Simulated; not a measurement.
# Angle-resolved view of the (110) face of fcc Pd (12-atom slab)

Aim: the bands that angle-resolved photoemission would see on the (110) face of fcc Pd (12-atom slab), and the vacuum level. Spin–orbit coupling is left out of the bands unless a step names it.

Program: an electronic-structure code. Level of theory: DFT, PBEsol, plane-wave PAW, default files, scalar-relativistic. Results are calculated unless marked as measured.

**1. The structure**

The structure is cubic, space group Fm-3m (No. 225). Conventional cell: a = 3.893 Å, b = 3.893 Å, c = 3.893 Å, α = 90.00°, β = 90.00°, γ = 90.00°. Nearest to Pd lie 12 Pd at 2.75 Å.

**2. The crystal that the slab is cut from**

The crystal itself, as given and without relaxation, is the reference for what the surface changes.

input.yaml reads:

```yaml
crystal:
  lattice:
    - [0.0, 1.9465, 1.9465]
    - [1.9465, 0.0, 1.9465]
    - [1.9465, 1.9465, 0.0]
  atoms:
    - { symbol: Pd, position: [0.0, 0.0, 0.0] }
kpoints:
  mp_grid: { grid: [10, 10, 10] }
scf:
  occupations: { method: fermi_dirac, width: 0.05 }
  n_extra_bands: 4
hamiltonian:
  xc: pbesol
  pseudopotentials: { kind: paw }
output:
  forces: true
  stress: true
```

Started as:

```bash
$ dft run input.yaml --threads 4 --pin off --max-ram 12288MiB --backend cpu --events-out ev --progress --plain --runs-dir out
```

Numbers of over 12 decimals in the logs are rounded to 6 here.

The program printed:

```text
scf.n_extra_bands = 4 over 9 filled bands (N_el = 18.0): the run solves 13 bands
Engine: dft, aarch64-unknown-linux-gnu
Pseudopotentials: kind: paw
Pseudopotential: Pd, paw, valence charge 18, recommended cutoff 420 eV (normal), Pd.paw
Functional definition: PBEsol
  exchange = pbesol_x
  correlation = pbesol_c
Crystal: 1 atoms, lattice volume = 14.750 Å³
Basis set: ecut = 420 eV, 283 PW (Γ), exchange–correlation on 40×40×40 points (8 copies of the dense FFT grid, shifted against one another)
Bands: 13, of which v1, the nominal top of the filled ones, is band 9 counted from 1 (8 counted from 0)
Symmetry: 48 space group operations
Space group: Fm-3m (ITA 225), of the structure as read, at distance tolerance 2.5e-5 Å
k-points: 47 of 1000
Non-local potential: Pd, projectors of the file, l = 0: 2, l = 1: 2, l = 2: 2, l = 3: 1
PAW form: soft (Blöchl's): semilocal exchange-correlation on the pseudo side does not see the compensation charge
PAW frozen core: Pd, regenerated for the run's functional, and the local potential with it (the file was generated under x = pbe(κ = 0.804, μ = 0.219515), c = pbe(β = 0.066725))
PAW one-centre angular grid: Pd, 590 points (default); XC on 64 Gauss nodes
Initial density: superposition of atomic densities (neutral atoms: chi_scale 0, normalization atom), corrected by the library's trained network
Initial wavefunctions: pseudopotential atomic-orbital guess
Functional: x = pbesol(κ = 0.804, μ = 0.123457), c = pbesol(β = 0.046)
SCF iter   1: F=—  HF=-6906.668095 eV  |F-HF|=—  |Δ(HF+E_count)|=         —  Δρ=8.95e-3  dr2=9.88e-3  ethr=1.77e-3  ⟨swp⟩=5.4  Hψ=3558  notcnv=0
preconditioner: auto → none  [metal: Δε(μ)=0.043 eV  Ē_g=14.170 eV  σ=0.050 eV  W_gap=0.21  n_scr=8 (ndim 8)  ℏωp=30.6 eV  f_vac=0.000  D(μ)=1.74/eV (n_scr^D=26)  sad-step TF]
SCF iter   2: F=—  HF=-6906.665496 eV  |F-HF|=—  |Δ(HF+E_count)|=   2.60e-3  Δρ=2.32e-3  dr2=5.53e-4  ethr=5.49e-5  ⟨swp⟩=2.1  Hψ=1139  notcnv=0
SCF iter   3: F=—  HF=-6906.665369 eV  |F-HF|=—  |Δ(HF+E_count)|=   1.27e-4  Δρ=5.14e-4  dr2=8.34e-6  ethr=3.07e-6  ⟨swp⟩=2.6  Hψ=831  notcnv=0
SCF iter   4: F=—  HF=-6906.665375 eV  |F-HF|=—  |Δ(HF+E_count)|=   6.72e-6  Δρ=5.96e-5  dr2=2.28e-7  ethr=4.63e-8  ⟨swp⟩=2.7  Hψ=938  notcnv=0
iter 5 did not close the SCF: its close was put off for the readings that it lacked (scf_convergence_deferred on its scf_iter line)
SCF iter   5: F=-6906.665376 eV  HF=-6906.665376 eV  |F-HF|=7.53e-10  |Δ(HF+E_count)|=   1.68e-7  Δρ=5.93e-6  dr2=1.62e-9  ethr=1.26e-9  ⟨swp⟩=2.0  Hψ=993  notcnv=0
SCF iter   6: F=-6906.665376 eV  HF=-6906.665376 eV  |F-HF|=2.27e-11  |Δ(HF+E_count)|=  3.13e-10  Δρ=6.23e-7  dr2=2.80e-11  ethr=9.01e-12  ⟨swp⟩=1.0  Hψ=1796  notcnv=0
SCF 1 converged in 6 iterations: F = -6906.665376 eV  dr2 = 2.80e-11
  greatest PAW one-centre occupation: 0.999 electrons in one spin orbital (limit 2), on the Pd atom at site 0 (counted from 0), in its partial waves of l = 0
SCF converged after 6 iterations
Free energy (F): -6906.665376 eV
Harris-Foulkes:  -6906.665376 eV  (|F-HF|=2.27e-11)
Internal energy: -6906.650513 eV  (E = F + TS)
E sigma→0 (E₀):  -6906.657944 eV
Entropy (-TS):   -0.014863 eV (-14.863 meV/atom)
Fermi energy:    19.680872 eV
--- Per-component energies (eV) ---
  E_band       = -139.060415
  E_kinetic    = 513.308421
  E_local      = -1748.547171  (includes V_loc(G=0)·N_el)
  E_nonlocal   = 219.243387
  E_hartree    = 708.780271
  E_xc         = -167.652636
  E_vxc        = -211.134704  (∫ρ·V_xc dr)
  E_paw        = -3684.769096  (= ΣΔE_a)
  E_vpaw       = -329.491370  (= ΣTr[D̂ρ^β])
  E_aug_tail   = 0.000234  (compensation charges beyond the density's cutoff)
  E_ewald      = -2747.316447
  E_core_change = 0.302524  (= ΣΔE_core)
  E_smearing   = -0.014863  (= −TS)
  E_closure    = 0.000000  (closes the sum)
  Σ components = -6906.665376   (vs F -6906.665376, Δ=0.00e0)
--- Forces (eV/Å), atoms counted from 1 ---
  atom   1  Pd     0.00000000     0.00000000    -0.00000000
  max |Σ_I F_I| component: 5.75e-32 eV/Å
--- Stress (GPa, compression-positive) ---
       -2.764214       0.000000      -0.000000
        0.000000      -2.764214       0.000000
       -0.000000       0.000000      -2.764214
  P = ⅓ Tr σ = -2.7642 GPa (-27.642 kbar)
```

Run time: 0.48 s. Hardware: 4 threads of Arm Neoverse V1, shared host; peak memory 0.25 GiB; 0.98 s of CPU time.

In the SCF lines HF is the Harris–Foulkes energy and dr2 the Hartree energy of the density residual, in eV; the loop may stop once dr2 is under the threshold and the program's other checks hold. Hψ counts applications of the Hamiltonian.

Numbers from this step:

- free energy: -6906.6654 eV
- energy at zero smearing: -6906.6579 eV
- smearing term TS: 0.01486 eV
- Fermi energy: 19.68 eV
- symmetry operations: 48
- pressure: -2.764 GPa

At -2.8 GPa the cell is away from the equilibrium volume of this level: left free, it would shrink.

**3. Relaxation**

System of this step: Pd. The cell holds 12 atoms: 12 Pd. Its edges and angles: a = 3.893 Å, b = 2.753 Å, c = 28.140 Å, α = 90.0°, β = 90.0°, γ = 90.0°. It derives from Pd. How the cell was made: stoichiometric; both faces alike. Regions: L1, 1 atom (1 Pd); L2, 1 atom (1 Pd); L3, 1 atom (1 Pd); mid, 2 atoms (2 Pd); rest, 7 atoms (7 Pd). Vacuum lies along c.

The cut or typed positions aren't at rest, and spectra shift with geometry, so the relaxation comes first. 4 atoms are held to stand for the bulk.

input.yaml reads:

```yaml
crystal:
  lattice:
    - [3.893, 0.0, 0.0]
    - [0.0, 2.7527666992, 0.0]
    - [0.0, 0.0, 28.1402168454]
  atoms:
    - { symbol: Pd, position: [1.0, 0.0, 0.769013862] }
    - { symbol: Pd, position: [0.5, 0.5, 0.720102251] }
    - { symbol: Pd, position: [1.0, 0.0, 0.67119064] }
    - { symbol: Pd, position: [0.5, 0.5, 0.622279028] }
    - { symbol: Pd, position: [1.0, 0.0, 0.573367417] }
    - { symbol: Pd, position: [0.5, 0.5, 0.524455806] }
    - { symbol: Pd, position: [1.0, 0.0, 0.475544194] }
    - { symbol: Pd, position: [0.5, 0.5, 0.426632583] }
    - { symbol: Pd, position: [1.0, 0.0, 0.377720972] }
    - { symbol: Pd, position: [0.5, 0.5, 0.32880936] }
    - { symbol: Pd, position: [1.0, 0.0, 0.279897749] }
    - { symbol: Pd, position: [0.5, 0.5, 0.230986138] }
kpoints:
  mp_grid: { grid: [8, 12, 1] }
scf:
  occupations: { method: fermi_dirac, width: 0.05 }
  n_extra_bands: 11
hamiltonian:
  xc: pbesol
  pseudopotentials: { kind: paw }
output:
  forces: true
  write_potential: true
  volumetric_format: []
relax:
  f_tol: 0.03
  max_steps: 45
  constraints: [{ sites: [4, 5, 6, 7] }]
```

The program printed:

```text
[...]
Crystal: 12 atoms, lattice volume = 301.565 Å³
Basis set: ecut = 420 eV, 5919 PW (Γ), exchange–correlation on 54×40×384 points (8 copies of the dense FFT grid, shifted against one another)
Bands: 119, of which v1, the nominal top of the filled ones, is band 108 counted from 1 (107 counted from 0)
Symmetry: 8 space group operations
[...]
k-points: 35 of 96
[...]
SCF iter   1: F=—  HF=-82877.267705 eV  |F-HF|=—  |Δ(HF+E_count)|=         —  Δρ=2.13e-2  dr2=2.03e1  ethr=1.77e-3  ⟨swp⟩=6.2  Hψ=14848  notcnv=0  defer=6
[...]
SCF iter   9: F=-82877.083727 eV  HF=-82877.083735 eV  |F-HF|=8.76e-6  |Δ(HF+E_count)|=   2.07e-6  Δρ=3.81e-5  dr2=1.01e-5  ethr=1.04e-8  ⟨swp⟩=11.3  Hψ=35330  notcnv=0
SCF 1 converged in 9 iterations: F = -82877.083727 eV  dr2 = 1.01e-5
[...]
relax step   1: F+E_penalty+E_count = -82877.08372672 eV  Δ(F+E_penalty+E_count) = +0.000e0 eV  max|allowed force component| = 6.489e-1 eV/Å  Δτ_max = 0.0000 Å  (9 SCF iters, dr2 threshold 2.25e-5 eV, accepted)
[...]
SCF iter   1: F=—  HF=-82877.430164 eV  |F-HF|=—  |Δ(HF+E_count)|=         —  Δρ=2.85e-2  dr2=1.64e1  ethr=3.10e-3  ⟨swp⟩=4.7  Hψ=9799  notcnv=0  defer=40
[...]
SCF iter  10: F=-82877.162198 eV  HF=-82877.162198 eV  |F-HF|=5.41e-7  |Δ(HF+E_count)|=   1.59e-6  Δρ=2.23e-5  dr2=2.48e-6  ethr=1.22e-8  ⟨swp⟩=11.7  Hψ=36046  notcnv=0
SCF 2 converged in 10 iterations: F = -82877.162198 eV  dr2 = 2.48e-6
  Residual-converged pass: ⟨swp⟩=1.0  Hψ=4306  notcnv=0  max |occ|·‖R‖ = 7.1e-9 eV (tolerance 1.0e-8 eV)  dr2=2.48e-6  dr2_onsite=7.14e-8  max |Δocc| = 7.4e-11
relax step   2: F+E_penalty+E_count = -82877.16219755 eV  Δ(F+E_penalty+E_count) = -7.847e-2 eV  max|allowed force component| = 3.091e-1 eV/Å  Δτ_max = 0.1989 Å  (10 SCF iters, dr2 threshold 2.63e-5 eV, accepted)
iter 1 solved again at ethr=1.76e-4 eV; its pass at ethr=3.10e-3 eV (dr2=3.80e-1 eV) is discarded
[...]
SCF iter   8: F=-82877.177532 eV  HF=-82877.177534 eV  |F-HF|=1.58e-6  |Δ(HF+E_count)|=   1.33e-6  Δρ=1.98e-5  dr2=2.73e-6  ethr=2.76e-9  ⟨swp⟩=10.4  Hψ=38054  notcnv=0
SCF 3 converged in 8 iterations: F = -82877.177532 eV  dr2 = 2.73e-6
relax step   3: F+E_penalty+E_count = -82877.17753195 eV  Δ(F+E_penalty+E_count) = -1.533e-2 eV  max|allowed force component| = 2.241e-2 eV/Å  Δτ_max = 0.0514 Å  (8 SCF iters, dr2 threshold 5.97e-6 eV, accepted)
[...]
SCF iter   4: F=-82877.177534 eV  HF=-82877.177534 eV  |F-HF|=3.50e-8  |Δ(HF+E_count)|=   7.58e-8  Δρ=2.28e-6  dr2=3.00e-8  ethr=4.63e-11  ⟨swp⟩=8.7  Hψ=32253  notcnv=0
SCF 4 converged in 4 iterations: F = -82877.177534 eV  dr2 = 3.00e-8
relax step   4: F+E_penalty+E_count = -82877.17753434 eV  Δ(F+E_penalty+E_count) = -2.389e-6 eV  max|allowed force component| = 2.246e-2 eV/Å  Δτ_max = 0.0000 Å  (4 SCF iters, accepted)
NSCF: frozen V_eff on 35 k-points
the band table was solved once a step of the walk had ended and its energy, with any forces and stress, was formed, with the checks that follow a solve (17976 applications of the Hamiltonian). They found nothing against the state; the energy, forces and stress were not computed again (output.eigenvalues in the input reference)
WARN: The output density's exchange-correlation potential varies sharply where the density is thin. Do not read a vacuum level from v_tot or v_xc, or from such a field of the output density. On a cell that repeats whose density bears no net charge and no dipole along the vacuum's axis use v_es (v_loc + v_h of the components); under efield.dipole_correction with no amplitude use v_es + v_field, which holds any externa [...]
SCF converged after 4 iterations
Free energy (F): -82877.177534 eV
[...]
Internal energy: -82876.941537 eV  (E = F + TS)
E sigma→0 (E₀):  -82877.059536 eV
Entropy (-TS):   -0.235997 eV (-19.666 meV/atom)
Fermi energy:    9.497931 eV
[...]
--- Forces (eV/Å), atoms counted from 1 ---
  atom   1  Pd     0.00000000     0.00000000     0.01673071
  atom   2  Pd     0.00000000     0.00000000    -0.01472621
  atom   3  Pd     0.00000000     0.00000000    -0.01253177
  atom   4  Pd     0.00000000     0.00000000     0.02246445
  atom   5  Pd    -0.00000000     0.00000000    -0.14089920
  atom   6  Pd     0.00000000     0.00000000    -0.08750983
  atom   7  Pd     0.00000000     0.00000000     0.08750983
  atom   8  Pd     0.00000000     0.00000000     0.14089920
  atom   9  Pd     0.00000000     0.00000000    -0.02246445
  atom  10  Pd     0.00000000     0.00000000     0.01253177
  atom  11  Pd    -0.00000000     0.00000000     0.01472621
  atom  12  Pd     0.00000000     0.00000000    -0.01673071
  max |Σ_I F_I| component: 1.73e-17 eV/Å
--- Band table (eV; the first three rows and the last of 35) ---
  k-point 0: bands = [... 104 lower, 8.9524, 9.2268, 9.3208, 9.4038, 9.4114, 9.5310, 9.5788, 9.7434, ... 7 higher]
  k-point 1: bands = [... 104 lower, 9.1169, 9.1510, 9.2676, 9.2737, 9.4727, 9.4742, 9.4852, 9.7052, ... 7 higher]
  k-point 2: bands = [... 104 lower, 8.9966, 9.0533, 9.0662, 9.1412, 9.4520, 9.5700, 9.6946, 9.7152, ... 7 higher]
  k-point 34: bands = [... 104 lower, 9.5604, 9.5604, 9.7360, 9.7360, 10.9012, 10.9012, 12.0317, 12.0317, ... 7 higher]
--- Relaxed structure (4 steps of the walk, 4 accepted, 0 SCFs on fresh bases) ---
  F+E_penalty+E_count = -82877.17753434 eV   max|allowed force component| = 2.246e-2 eV/Å
  atoms:
    - { symbol: Pd, position: [1.0, 0.0, 0.763774] }
    - { symbol: Pd, position: [0.5, 0.5, 0.720062] }
    - { symbol: Pd, position: [1.0, 0.0, 0.669724] }
    - { symbol: Pd, position: [0.5, 0.5, 0.621510] }
    - { symbol: Pd, position: [1.0, 0.0, 0.573367] }
    - { symbol: Pd, position: [0.5, 0.5, 0.524455806] }
    - { symbol: Pd, position: [1.0, 0.0, 0.475544] }
    - { symbol: Pd, position: [0.5, 0.5, 0.426633] }
    - { symbol: Pd, position: [1.0, 0, 0.378490] }
    - { symbol: Pd, position: [0.5, 0.5, 0.330276] }
    - { symbol: Pd, position: [1.0, 0.0, 0.279938] }
    - { symbol: Pd, position: [0.5, 0.5, 0.236226] }
```

Elapsed: 94 s, on 4 threads; peak memory 1.5 GiB.

Step by step:

```csv
step,energy less that of the first step (eV),largest force component (eV/Å)
1,0.0000,0.6489
2,-0.0785,0.3091
3,-0.0938,0.0224
4,-0.0938,0.0225
```

Forces are held to the 8 operations that the run works with; a distortion that breaks them can't arise in this run.

The atoms that moved most (Å):

```csv
atom,dx,dy,dz,length
Pd1,0.000,0.000,-0.147,0.147
Pd12,0.000,0.000,0.147,0.147
Pd10,0.000,0.000,0.041,0.041
Pd3,0.000,0.000,-0.041,0.041
Pd4,0.000,0.000,-0.022,0.022
Pd9,0.000,0.000,0.022,0.022
```

Numbers from this step:

```
free energy               : -82877.1775 eV
energy at zero smearing   : -82877.0595 eV
smearing term TS          : 0.2360 eV
Fermi energy              : 9.498 eV
symmetry operations       : 8
work function, upper face : 4.955 eV
work function, lower face : 4.955 eV
```

The relaxation ends 7.8 meV an atom lower, with a largest force component of 0.022 eV/Å on the free atoms.

**4. Layer-resolved bands, DOS and potential**

The main run: bands along the zone's path, each state's share in the top and middle regions, the DOS and the planar potential.

input.yaml reads:

```yaml
crystal:
  lattice:
    - [3.893, 0.0, 0.0]
    - [0.0, 2.7527666992, 0.0]
    - [0.0, 0.0, 28.1402168454]
  atoms:
    - { symbol: Pd, position: [1.0, 0.0, 0.7637739136] }
    - { symbol: Pd, position: [0.5, 0.5, 0.7200621201] }
    - { symbol: Pd, position: [1.0, 0.0, 0.6697243329] }
    - { symbol: Pd, position: [0.5, 0.5, 0.6215099045] }
    - { symbol: Pd, position: [1.0, 0.0, 0.573367417] }
    - { symbol: Pd, position: [0.5, 0.5, 0.524455806] }
    - { symbol: Pd, position: [1.0, 0.0, 0.475544194] }
    - { symbol: Pd, position: [0.5, 0.5, 0.426632583] }
    - { symbol: Pd, position: [1.0, 0.0, 0.3784900955] }
    - { symbol: Pd, position: [0.5, 0.5, 0.3302756671] }
    - { symbol: Pd, position: [1.0, 0.0, 0.2799378799] }
    - { symbol: Pd, position: [0.5, 0.5, 0.2362260864] }
kpoints:
  mp_grid: { grid: [10, 14, 1] }
scf:
  occupations: { method: fermi_dirac, width: 0.05 }
  n_extra_bands: 12
hamiltonian:
  xc: pbesol
  pseudopotentials: { kind: paw }
output:
  forces: true
  write_potential: true
  volumetric_format: []
  efg: { contact_densities: true }
  dos:
    projected: true
    de: 0.05
    e_range: [-30, 12]
    method: { smearing: { sigma: 0.15, scheme: gaussian } }
  eigenstates:
    kpoints:
      - [0.5, 0.0, 0.0]
      - [0.4375, 0.0, 0.0]
      - [0.375, 0.0, 0.0]
      - [0.3125, 0.0, 0.0]
      - [0.25, 0.0, 0.0]
      - [0.1875, 0.0, 0.0]
      # [... 28 more points ...]
      - [0.5, 0.1, 0.0]
      - [0.5, 0.05, 0.0]
    e_range: [-8.0, 4.0]
    unfold:
      supercell_matrix: [[1, 0, 0], [0, 1, 0], [0, 0, 1]]
      layers:
        axis: 3
        edges: [0.094081, 0.305107, 0.431118, 0.568882, 0.694892, 0.905918]
```

The program printed:

```text
[...]
Pd: output.efg is read without spin–orbit coupling, which moves field gradients at and beside such atoms by some per cent and up to a factor of two; PAW files take it under magnetization.noncollinear and magnetization.spin_orbit
[...]
Crystal: 12 atoms, lattice volume = 301.565 Å³
Basis set: ecut = 420 eV, 5919 PW (Γ), exchange–correlation on 54×40×384 points (8 copies of the dense FFT grid, shifted against one another)
Bands: 120, of which v1, the nominal top of the filled ones, is band 108 counted from 1 (107 counted from 0)
Symmetry: 8 space group operations
[...]
k-points: 48 of 140
[...]
SCF iter   1: F=—  HF=-82877.277582 eV  |F-HF|=—  |Δ(HF+E_count)|=         —  Δρ=1.84e-2  dr2=1.39e1  ethr=1.77e-3  ⟨swp⟩=6.5  Hψ=20784  notcnv=0  defer=11
[...]
SCF iter  12: F=-82877.150804 eV  HF=-82877.150804 eV  |F-HF|=2.36e-8  |Δ(HF+E_count)|=   2.44e-8  Δρ=1.53e-6  dr2=2.66e-8  ethr=4.63e-11  ⟨swp⟩=16.1  Hψ=45817  notcnv=0
SCF 1 converged in 12 iterations: F = -82877.150804 eV  dr2 = 2.66e-8
[...]
SCF converged after 12 iterations
Free energy (F): -82877.150804 eV
[...]
Internal energy: -82876.906790 eV  (E = F + TS)
E sigma→0 (E₀):  -82877.028797 eV
Entropy (-TS):   -0.244014 eV (-20.334 meV/atom)
Fermi energy:    9.502263 eV
[...]
--- Forces (eV/Å), atoms counted from 1 ---
  atom   1  Pd     0.00000000     0.00000000     0.01875720
  atom   2  Pd     0.00000000     0.00000000     0.00270021
  atom   3  Pd    -0.00000000     0.00000000    -0.03560958
  atom   4  Pd     0.00000000     0.00000000     0.02276590
  atom   5  Pd     0.00000000     0.00000000    -0.14150845
  atom   6  Pd     0.00000000     0.00000000    -0.08207130
  atom   7  Pd     0.00000000     0.00000000     0.08207130
  atom   8  Pd     0.00000000     0.00000000     0.14150845
  atom   9  Pd     0.00000000     0.00000000    -0.02276590
  atom  10  Pd     0.00000000     0.00000000     0.03560958
  atom  11  Pd     0.00000000     0.00000000    -0.00270021
  atom  12  Pd     0.00000000     0.00000000    -0.01875720
  max |Σ_I F_I| component: 6.94e-18 eV/Å
--- PAW observables at the nuclei: V_zz in 10²¹ V/m², potentials from the cell's mean, atoms counted from 1 ---
  atom   1  Pd V_zz =    -2.147729   η = 0.9830   by run symmetry: allowed
            electrostatic potential = -7245.152284 V   contact ρ = 864339.553707 e/Å³
  atom   2  Pd V_zz =    +0.751047   η = 0.8569   by run symmetry: allowed
            electrostatic potential = -7244.689926 V   contact ρ = 864349.756302 e/Å³
  atom   3  Pd V_zz =    +0.767360   η = 0.7880   by run symmetry: allowed
            electrostatic potential = -7244.595499 V   contact ρ = 864349.280383 e/Å³
  atom   4  Pd V_zz =    -1.115136   η = 0.3758   by run symmetry: allowed
            electrostatic potential = -7244.679861 V   contact ρ = 864348.794314 e/Å³
  atom   5  Pd V_zz =    +0.688452   η = 0.1363   by run symmetry: allowed
            electrostatic potential = -7244.621045 V   contact ρ = 864349.908417 e/Å³
  atom   6  Pd V_zz =    +0.166248   η = 0.1416   by run symmetry: allowed
            electrostatic potential = -7244.661790 V   contact ρ = 864348.738602 e/Å³
  atom   7  Pd V_zz =    +0.166248   η = 0.1416   by run symmetry: allowed
            electrostatic potential = -7244.661790 V   contact ρ = 864348.738602 e/Å³
  atom   8  Pd V_zz =    +0.688452   η = 0.1363   by run symmetry: allowed
            electrostatic potential = -7244.621045 V   contact ρ = 864349.908417 e/Å³
  atom   9  Pd V_zz =    -1.115136   η = 0.3758   by run symmetry: allowed
            electrostatic potential = -7244.679861 V   contact ρ = 864348.794314 e/Å³
  atom  10  Pd V_zz =    +0.767360   η = 0.7880   by run symmetry: allowed
            electrostatic potential = -7244.595499 V   contact ρ = 864349.280383 e/Å³
  atom  11  Pd V_zz =    +0.751047   η = 0.8569   by run symmetry: allowed
            electrostatic potential = -7244.689926 V   contact ρ = 864349.756302 e/Å³
  atom  12  Pd V_zz =    -2.147729   η = 0.9830   by run symmetry: allowed
            electrostatic potential = -7245.152284 V   contact ρ = 864339.553707 e/Å³
--- Band table (eV; the first three rows and the last of 48) ---
  k-point 0: bands = [... 104 lower, 8.9552, 9.2273, 9.3229, 9.4070, 9.4142, 9.5362, 9.5788, 9.7421, ... 8 higher]
  k-point 1: bands = [... 104 lower, 9.0841, 9.1684, 9.3079, 9.3113, 9.4597, 9.4638, 9.5406, 9.6855, ... 8 higher]
  k-point 2: bands = [... 104 lower, 9.0773, 9.0799, 9.1098, 9.1137, 9.3785, 9.5452, 9.6480, 9.7554, ... 8 higher]
  k-point 47: bands = [... 104 lower, 9.5555, 9.5555, 9.7390, 9.7390, 10.9021, 10.9021, 12.0306, 12.0306, ... 8 higher]
```

Wall time 72 s (4 threads); peak memory 1.8 GiB.

Numbers from this step:

- free energy: -82877.1508 eV
- energy at zero smearing: -82877.0288 eV
- smearing term TS: 0.2440 eV
- Fermi energy: 9.502 eV
- zero of energy: Fermi level
- share of occupied states in no projected shell: 0.0644 of the occupied states in the window
- DOS at the Fermi level: 29.26 states/eV/cell
- work function, upper face: 4.950 eV
- work function, lower face: 4.950 eV

(Continued in part 2 of 2.)

[Logs are printed without paths, hosts, clocks, repeated set-up lines and the standing remarks that a program may print on its own settings, such as how far it seeks lower states.]

[Hosts, paths, dates, database ids (printed as entryN), source tags and the programs' standing remarks are cut or masked in the printed files.]

[Maps of the electrostatic potential energy from the program leave out the sawtooth potential of an applied field or a dipole correction, so their vacuum need not be flat; work functions include it.]
